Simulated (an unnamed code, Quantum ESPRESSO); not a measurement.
## AlP: band edges in two programs

Wanted: the same band-edge quantities of AlP from two programs at one cell.

Main program and level: Quantum ESPRESSO 7.5 and the unnamed code; DFT LDA, scalar-relativistic, plane waves, PseudoDojo norm-conserving pseudopotentials.

## (1) The structure

The structure is hexagonal, space group P6_3mc (No. 186). Conventional cell: a = 3.830 Å, b = 3.830 Å, c = 6.290 Å, α = 90.00°, β = 90.00°, γ = 120.00°. Nearest to Al lie 4 P at 2.35 to 2.36 Å. P has 4 Al at 2.35 to 2.36 Å nearest. Farther neighbours are not listed.

## (2) Ground state, Quantum ESPRESSO

The self-consistent density of the unstrained cell, on which its band runs build.

Input file scf.in:

```
&control
   calculation = 'scf'
   prefix = 'x'
   outdir = './tmp'
   pseudo_dir = './pseudo'
   tprnfor = .true.
   tstress = .true.
/
&system
   ibrav = 0
   nat = 4
   ntyp = 2
   ecutwfc = 48.0
   occupations = 'fixed'
   nbnd = 10
/
&electrons
   conv_thr = 1.0d-12
   mixing_beta = 0.7
   electron_maxstep = 100
/
ATOMIC_SPECIES
 Al     26.9815  Al.upf
 P      30.9738  P.upf
CELL_PARAMETERS angstrom
     3.829680231    0.000000000    0.000000000
    -1.914840115    3.316600368    0.000000000
     0.000000000    0.000000000    6.289820807
ATOMIC_POSITIONS crystal
 Al     0.333333333   0.666666667   0.000130265
 Al     0.666666667   0.333333333   0.500130265
 P      0.333333333   0.666666667   0.374869735
 P      0.666666667   0.333333333   0.874869735
K_POINTS automatic
 9 9 4 0 0 0
```

Started as:

```sh
$ OMP_NUM_THREADS=1 mpirun -n 4 pw.x -nk 4 -in scf.in > scf.out
```

What it wrote:

```text
Program PWSCF v.7.5

     This program is part of the open-source Quantum ESPRESSO suite
     for quantum simulation of materials; please cite
         "P. Giannozzi et al., J. Phys.:Condens. Matter 21 395502 (2009);
         "P. Giannozzi et al., J. Phys.:Condens. Matter 29 465901 (2017);
         "P. Giannozzi et al., J. Chem. Phys. 152 154105 (2020);
     in publications or presentations arising from this work. More details at

     Message from routine setup:
     using ibrav=0 with symmetry is DISCOURAGED, use correct ibrav instead

     G-vector sticks info
     --------------------
     sticks:   dense  smooth     PW     G-vecs:    dense   smooth      PW
     Sum         685     685    199                24185    24185    3959

     Using Slab Decomposition

     bravais-lattice index     =            0
     lattice parameter (alat)  =       7.2370  a.u.
     unit-cell volume          =     539.1263 (a.u.)^3
     number of atoms/cell      =            4
     number of atomic types    =            2
     number of electrons       =        16.00
     number of Kohn-Sham states=           10
     kinetic-energy cutoff     =      48.0000  Ry
     charge density cutoff     =     192.0000  Ry
     scf convergence threshold =      1.0E-12
     mixing beta               =       0.7000
     number of iterations used =            8  plain     mixing
     Exchange-correlation= SLA  PW   NOGX NOGC
                           (   1   4   0   0   0   0   0)

     celldm(1)=   7.237047  celldm(2)=   0.000000  celldm(3)=   0.000000
     celldm(4)=   0.000000  celldm(5)=   0.000000  celldm(6)=   0.000000

     crystal axes: (cart. coord. in units of alat)
               a(1) = (   1.000000   0.000000   0.000000 )
               a(2) = (  -0.500000   0.866025   0.000000 )
               a(3) = (   0.000000   0.000000   1.642388 )

     reciprocal axes: (cart. coord. in units 2 pi/alat)
               b(1) = (  1.000000  0.577350 -0.000000 )
               b(2) = (  0.000000  1.154701  0.000000 )
               b(3) = (  0.000000 -0.000000  0.608870 )

     PseudoPot. # 1 for Al read from file:
     ./pseudo/Al.upf
     Pseudo is Norm-conserving + core correction, Zval =  3.0
     Using radial grid of 1854 points,  6 beta functions with:
                l(1) =   0
                l(2) =   0
                l(3) =   1
                l(4) =   1
                l(5) =   2
                l(6) =   2

     PseudoPot. # 2 for P  read from file:
     ./pseudo/P.upf
     Pseudo is Norm-conserving + core correction, Zval =  5.0
     Using radial grid of 1298 points,  6 beta functions with:
                l(1) =   0
                l(2) =   0
                l(3) =   1
                l(4) =   1
                l(5) =   2
                l(6) =   2

     atomic species   valence    mass     pseudopotential
     Al                3.00    26.98150     Al( 1.00)
     P                 5.00    30.97380     P ( 1.00)

     12 Sym. Ops. (no inversion) found ( 6 have fractional translation)

   Cartesian axes

     site n.     atom                  positions (alat units)
         1        Al     tau(   1) = (  -0.0000000   0.5773503   0.0002139  )
         2        Al     tau(   2) = (   0.5000000   0.2886751   0.8214079  )
         3        P      tau(   3) = (  -0.0000000   0.5773503   0.6156815  )
         4        P      tau(   4) = (   0.5000000   0.2886751   1.4368755  )

     number of k points=    36
                       cart. coord. in units 2pi/alat
        k(    1) = (   0.0000000   0.0000000   0.0000000), wk =   0.0061728
        k(    2) = (   0.0000000   0.0000000   0.1522174), wk =   0.0123457
        k(    3) = (   0.0000000   0.0000000  -0.3044348), wk =   0.0061728
        k(    4) = (   0.0000000   0.1283001   0.0000000), wk =   0.0370370
        k(    5) = (   0.0000000   0.1283001   0.1522174), wk =   0.0740741
        k(    6) = (   0.0000000   0.1283001  -0.3044348), wk =   0.0370370
        k(    7) = (   0.0000000   0.2566001   0.0000000), wk =   0.0370370
        k(    8) = (   0.0000000   0.2566001   0.1522174), wk =   0.0740741
        k(    9) = (   0.0000000   0.2566001  -0.3044348), wk =   0.0370370
        k(   10) = (   0.0000000   0.3849002   0.0000000), wk =   0.0370370
        k(   11) = (   0.0000000   0.3849002   0.1522174), wk =   0.0740741
        k(   12) = (   0.0000000   0.3849002  -0.3044348), wk =   0.0370370
        k(   13) = (   0.0000000   0.5132002   0.0000000), wk =   0.0370370
        k(   14) = (   0.0000000   0.5132002   0.1522174), wk =   0.0740741
        k(   15) = (   0.0000000   0.5132002  -0.3044348), wk =   0.0370370
        k(   16) = (   0.1111111   0.1924501   0.0000000), wk =   0.0370370
[...]
k(   29) = (   0.2222222   0.3849002   0.1522174), wk =   0.0740741
        k(   30) = (   0.2222222   0.3849002  -0.3044348), wk =   0.0370370
        k(   31) = (   0.2222222   0.5132002   0.0000000), wk =   0.0740741
        k(   32) = (   0.2222222   0.5132002   0.1522174), wk =   0.1481481
        k(   33) = (   0.2222222   0.5132002  -0.3044348), wk =   0.0740741
        k(   34) = (   0.3333333   0.5773503   0.0000000), wk =   0.0123457
        k(   35) = (   0.3333333   0.5773503   0.1522174), wk =   0.0246914
        k(   36) = (   0.3333333   0.5773503  -0.3044348), wk =   0.0123457

     Dense  grid:    24185 G-vectors     FFT dimensions: (  32,  32,  54)

     Initial potential from superposition of free atoms

     starting charge      15.9954, renormalised to      16.0000
     Starting wfcs are   16 randomized atomic wfcs

     per-process dynamical memory:    22.4 Mb

     Self-consistent Calculation

     iteration #  1     ecut=    48.00 Ry     beta= 0.70
     Davidson diagonalization with overlap
     ethr =  1.00E-02,  avg # of iterations =  3.9

     total energy              =     -37.39955437 Ry
     estimated scf accuracy    <       0.18417311 Ry

     iteration #  2     ecut=    48.00 Ry     beta= 0.70
     Davidson diagonalization with overlap
     ethr =  1.15E-03,  avg # of iterations =  2.2

     total energy              =     -37.44487471 Ry
     estimated scf accuracy    <       0.02159450 Ry

     iteration #  3     ecut=    48.00 Ry     beta= 0.70
     Davidson diagonalization with overlap
     ethr =  1.35E-04,  avg # of iterations =  5.2

     total energy              =     -37.44759139 Ry
     estimated scf accuracy    <       0.00110202 Ry

     iteration #  4     ecut=    48.00 Ry     beta= 0.70
     Davidson diagonalization with overlap
     ethr =  6.89E-06,  avg # of iterations =  7.8

     total energy              =     -37.44795783 Ry
[...]
iteration # 11     ecut=    48.00 Ry     beta= 0.70
     Davidson diagonalization with overlap
     ethr =  1.46E-10,  avg # of iterations =  2.0

     total energy              =     -37.44801784 Ry
     estimated scf accuracy    <          4.0E-09 Ry

     iteration # 12     ecut=    48.00 Ry     beta= 0.70
     Davidson diagonalization with overlap
     ethr =  2.53E-11,  avg # of iterations =  1.2

     total energy              =     -37.44801784 Ry
     estimated scf accuracy    <          6.7E-10 Ry

     iteration # 13     ecut=    48.00 Ry     beta= 0.70
     Davidson diagonalization with overlap
     ethr =  4.21E-12,  avg # of iterations =  2.0

     total energy              =     -37.44801784 Ry
     estimated scf accuracy    <          3.9E-11 Ry

     iteration # 14     ecut=    48.00 Ry     beta= 0.70
     Davidson diagonalization with overlap
     ethr =  2.46E-13,  avg # of iterations =  3.7

     total energy              =     -37.44801784 Ry
     estimated scf accuracy    <          3.3E-12 Ry

     iteration # 15     ecut=    48.00 Ry     beta= 0.70
     Davidson diagonalization with overlap
     ethr =  1.00E-13,  avg # of iterations =  1.2

     total energy              =     -37.44801784 Ry
     estimated scf accuracy    <          1.4E-11 Ry

     iteration # 16     ecut=    48.00 Ry     beta= 0.70
     Davidson diagonalization with overlap
     ethr =  1.00E-13,  avg # of iterations =  1.0

     total energy              =     -37.44801784 Ry
     estimated scf accuracy    <          3.9E-12 Ry

     iteration # 17     ecut=    48.00 Ry     beta= 0.70
     Davidson diagonalization with overlap
     ethr =  1.00E-13,  avg # of iterations =  1.4

     End of self-consistent calculation

          k = 0.0000 0.0000 0.0000 (  3009 PWs)   bands (ev):

    -6.6171  -4.8783  -0.6619   4.1687   4.1687   4.9972   5.1218   5.1218
     7.4686   8.3797

          k = 0.0000 0.0000 0.1522 (  2978 PWs)   bands (ev):

    -6.4402  -5.2658   0.0712   3.7356   4.2864   4.2864   4.9553   4.9553
     7.6863   9.0180

          k = 0.0000 0.0000-0.3044 (  3002 PWs)   bands (ev):

    -5.9412  -5.9412   1.7476   1.7476   4.5970   4.5970   4.5970   4.5970
     8.2989   8.2989

          k = 0.0000 0.1283 0.0000 (  3002 PWs)   bands (ev):

    -6.4925  -4.7838  -0.5508   3.3133   3.9437   4.3464   4.8876   5.0170
     8.0790   8.8518

          k = 0.0000 0.1283 0.1522 (  2995 PWs)   bands (ev):

    -6.3175  -5.1613   0.1516   3.4219   3.5267   4.0711   4.5289   4.8201
     8.2288   9.0906

          k = 0.0000 0.1283-0.3044 (  3012 PWs)   bands (ev):

    -5.8248  -5.8248   1.7313   1.7313   3.9337   3.9337   4.4126   4.4126
     8.7488   8.7488

          k = 0.0000 0.2566 0.0000 (  3016 PWs)   bands (ev):

    -6.1323  -4.5329  -0.2606   1.9263   2.9524   3.5005   4.5028   4.7373
     7.8007   9.2367

          k = 0.0000 0.2566 0.1522 (  3022 PWs)   bands (ev):

    -5.9641  -4.8745   0.2839   2.1827   2.4434   3.6407   4.2388   4.4975
     7.7533   8.9398

          k = 0.0000 0.2566-0.3044 (  3022 PWs)   bands (ev):

    -5.4942  -5.4942   1.3648   1.3648   3.1504   3.1504   4.0231   4.0231
     8.2237   8.2237

          k = 0.0000 0.3849 0.0000 (  3038 PWs)   bands (ev):

    -5.5907  -4.2536  -0.1048   1.0879   1.6427   3.1129   3.8322   4.4429
     7.2631   8.7967

          k = 0.0000 0.3849 0.1522 (  3025 PWs)   bands (ev):

    -5.4387  -4.5120  -0.0281   1.0961   1.8165   3.2603   3.9989   4.1779
     7.2519   8.0348

          k = 0.0000 0.3849-0.3044 (  3032 PWs)   bands (ev):

    -5.0247  -5.0247   0.3977   0.3977   3.1584   3.1584   3.6656   3.6656
     7.6309   7.6309

          k = 0.0000 0.5132 0.0000 (  3042 PWs)   bands (ev):

    -5.0424  -4.1797  -0.3616   0.6577   1.3905   2.8991   3.1238   4.2681
     6.9514   8.4434

          k = 0.0000 0.5132 0.1522 (  3029 PWs)   bands (ev):

    -4.9229  -4.3069  -0.5198   0.2028   2.1152   3.0495   3.6139   3.9924
     7.1165   7.4258

          k = 0.0000 0.5132-0.3044 (  3026 PWs)   bands (ev):

    -4.6205  -4.6205  -0.3805  -0.3805   3.3734   3.3734   3.4644   3.4644
     7.3367   7.3367

          k = 0.1111 0.1925 0.0000 (  3020 PWs)   bands (ev):

    -6.2497  -4.6102  -0.3468   2.3969   3.1225   3.7290   4.6549   4.6650
     8.6478   8.9204

          k = 0.1111 0.1925 0.1522 (  3020 PWs)   bands (ev):

[...]
k = 0.1111 0.1925-0.3044 (  3008 PWs)   bands (ev):

[...]
k = 0.1111 0.3208 0.0000 (  3031 PWs)   bands (ev):

[...]
k = 0.1111 0.3208 0.1522 (  3027 PWs)   bands (ev):

[...]
k = 0.1111 0.3208-0.3044 (  3028 PWs)   bands (ev):

[...]
k = 0.1111 0.4491 0.0000 (  3021 PWs)   bands (ev):

[...]
k = 0.1111 0.4491 0.1522 (  3032 PWs)   bands (ev):

[...]
k = 0.1111 0.4491-0.3044 (  3044 PWs)   bands (ev):

[...]
k = 0.1111 0.5774 0.0000 (  3034 PWs)   bands (ev):

[...]
k = 0.1111 0.5774 0.1522 (  3038 PWs)   bands (ev):

[...]
k = 0.1111 0.5774-0.3044 (  3022 PWs)   bands (ev):

[...]
k = 0.2222 0.3849 0.0000 (  3018 PWs)   bands (ev):

[...]
k = 0.2222 0.3849 0.1522 (  3036 PWs)   bands (ev):

    -5.1524  -4.3542  -0.0470   0.8192   2.0754   2.1417   3.0957   3.9849
     8.4475   8.5764

          k = 0.2222 0.3849-0.3044 (  3032 PWs)   bands (ev):

    -4.7842  -4.7842   0.2246   0.2246   2.4583   2.4583   3.5072   3.5072
     8.3782   8.3782

          k = 0.2222 0.5132 0.0000 (  3029 PWs)   bands (ev):

    -4.7712  -4.1710  -0.0034   0.6418   1.3560   1.9105   2.9576   2.9931
     7.4991   9.5548

          k = 0.2222 0.5132 0.1522 (  3027 PWs)   bands (ev):

    -4.6752  -4.2429  -0.2409   0.2402   1.4863   2.5632   2.6861   3.5667
     8.0411   8.9420

          k = 0.2222 0.5132-0.3044 (  3048 PWs)   bands (ev):

    -4.4479  -4.4479  -0.2408  -0.2408   1.9550   1.9550   3.7467   3.7467
     8.0791   8.0791

          k = 0.3333 0.5774 0.0000 (  3012 PWs)   bands (ev):

    -4.3805  -4.3805   0.3943   0.3943   0.8550   2.4212   2.4212   2.5876
     7.1570  11.2550

          k = 0.3333 0.5774 0.1522 (  3051 PWs)   bands (ev):

    -4.3525  -4.3525   0.0151   0.0151   1.0313   2.2031   3.1273   3.1273
     7.9379   9.2950

          k = 0.3333 0.5774-0.3044 (  3042 PWs)   bands (ev):

    -4.3234  -4.3234  -0.2604  -0.2604   1.5293   1.5293   3.8495   3.8495
     8.1365   8.1365

     highest occupied, lowest unoccupied level (ev):     5.1218    6.9514

!    total energy              =     -37.44801784 Ry
     estimated scf accuracy    <          1.8E-13 Ry

     The total energy is the sum of the following terms:
     one-electron contribution =       6.66759688 Ry
     hartree contribution      =       3.65882898 Ry
     xc contribution           =     -12.72288780 Ry
     ewald contribution        =     -35.05155589 Ry

     convergence has been achieved in  17 iterations

     Forces acting on atoms (cartesian axes, Ry/au):

     atom    1 type  1   force =     0.00000000    0.00000000    0.00000830
     atom    2 type  1   force =     0.00000000   -0.00000000    0.00000830
     atom    3 type  2   force =     0.00000000   -0.00000000   -0.00000830
     atom    4 type  2   force =     0.00000000    0.00000000   -0.00000830

     Total force =     0.000017     Total SCF correction =     0.000000

     Computing stress (Cartesian axis) and pressure

          total   stress  (Ry/bohr**3)                   (kbar)     P=       -0.01
  -0.00000038   0.00000000   0.00000000           -0.06        0.00        0.00
   0.00000000  -0.00000038   0.00000000            0.00       -0.06        0.00
   0.00000000   0.00000000   0.00000045            0.00        0.00        0.07

     Writing all to output data dir ./tmp/x.save/ :
     XML data file, charge density, pseudopotentials, collected wavefunctions

   JOB DONE.
```

It took 8.2 s on 4 MPI ranks of Arm Neoverse V1, shared host; peak memory 0.08 GiB.

This step gave:

```yaml
free_energy: -509.5062 eV
energy_per_atom: -127.3766 eV
volume_per_atom: 19.97 Å³
pressure: -0.001667 GPa
gap_on_the_ground_state_mesh: 1.830 eV
```

At this level the gap is 1.83 eV on the k-mesh of the self-consistent run, which can miss the band edges.

(Part 1 of 6 ends here.)

[Launcher and loader lines and one remark on files are left out of these logs.]

[Logs are printed without paths, hosts, clocks, repeated set-up lines and the standing remarks that a program may print on its own settings, such as how far it seeks lower states.]

[Hosts, paths, dates, database ids (printed as entryN), source tags and the programs' standing remarks are cut or masked in the printed files.]
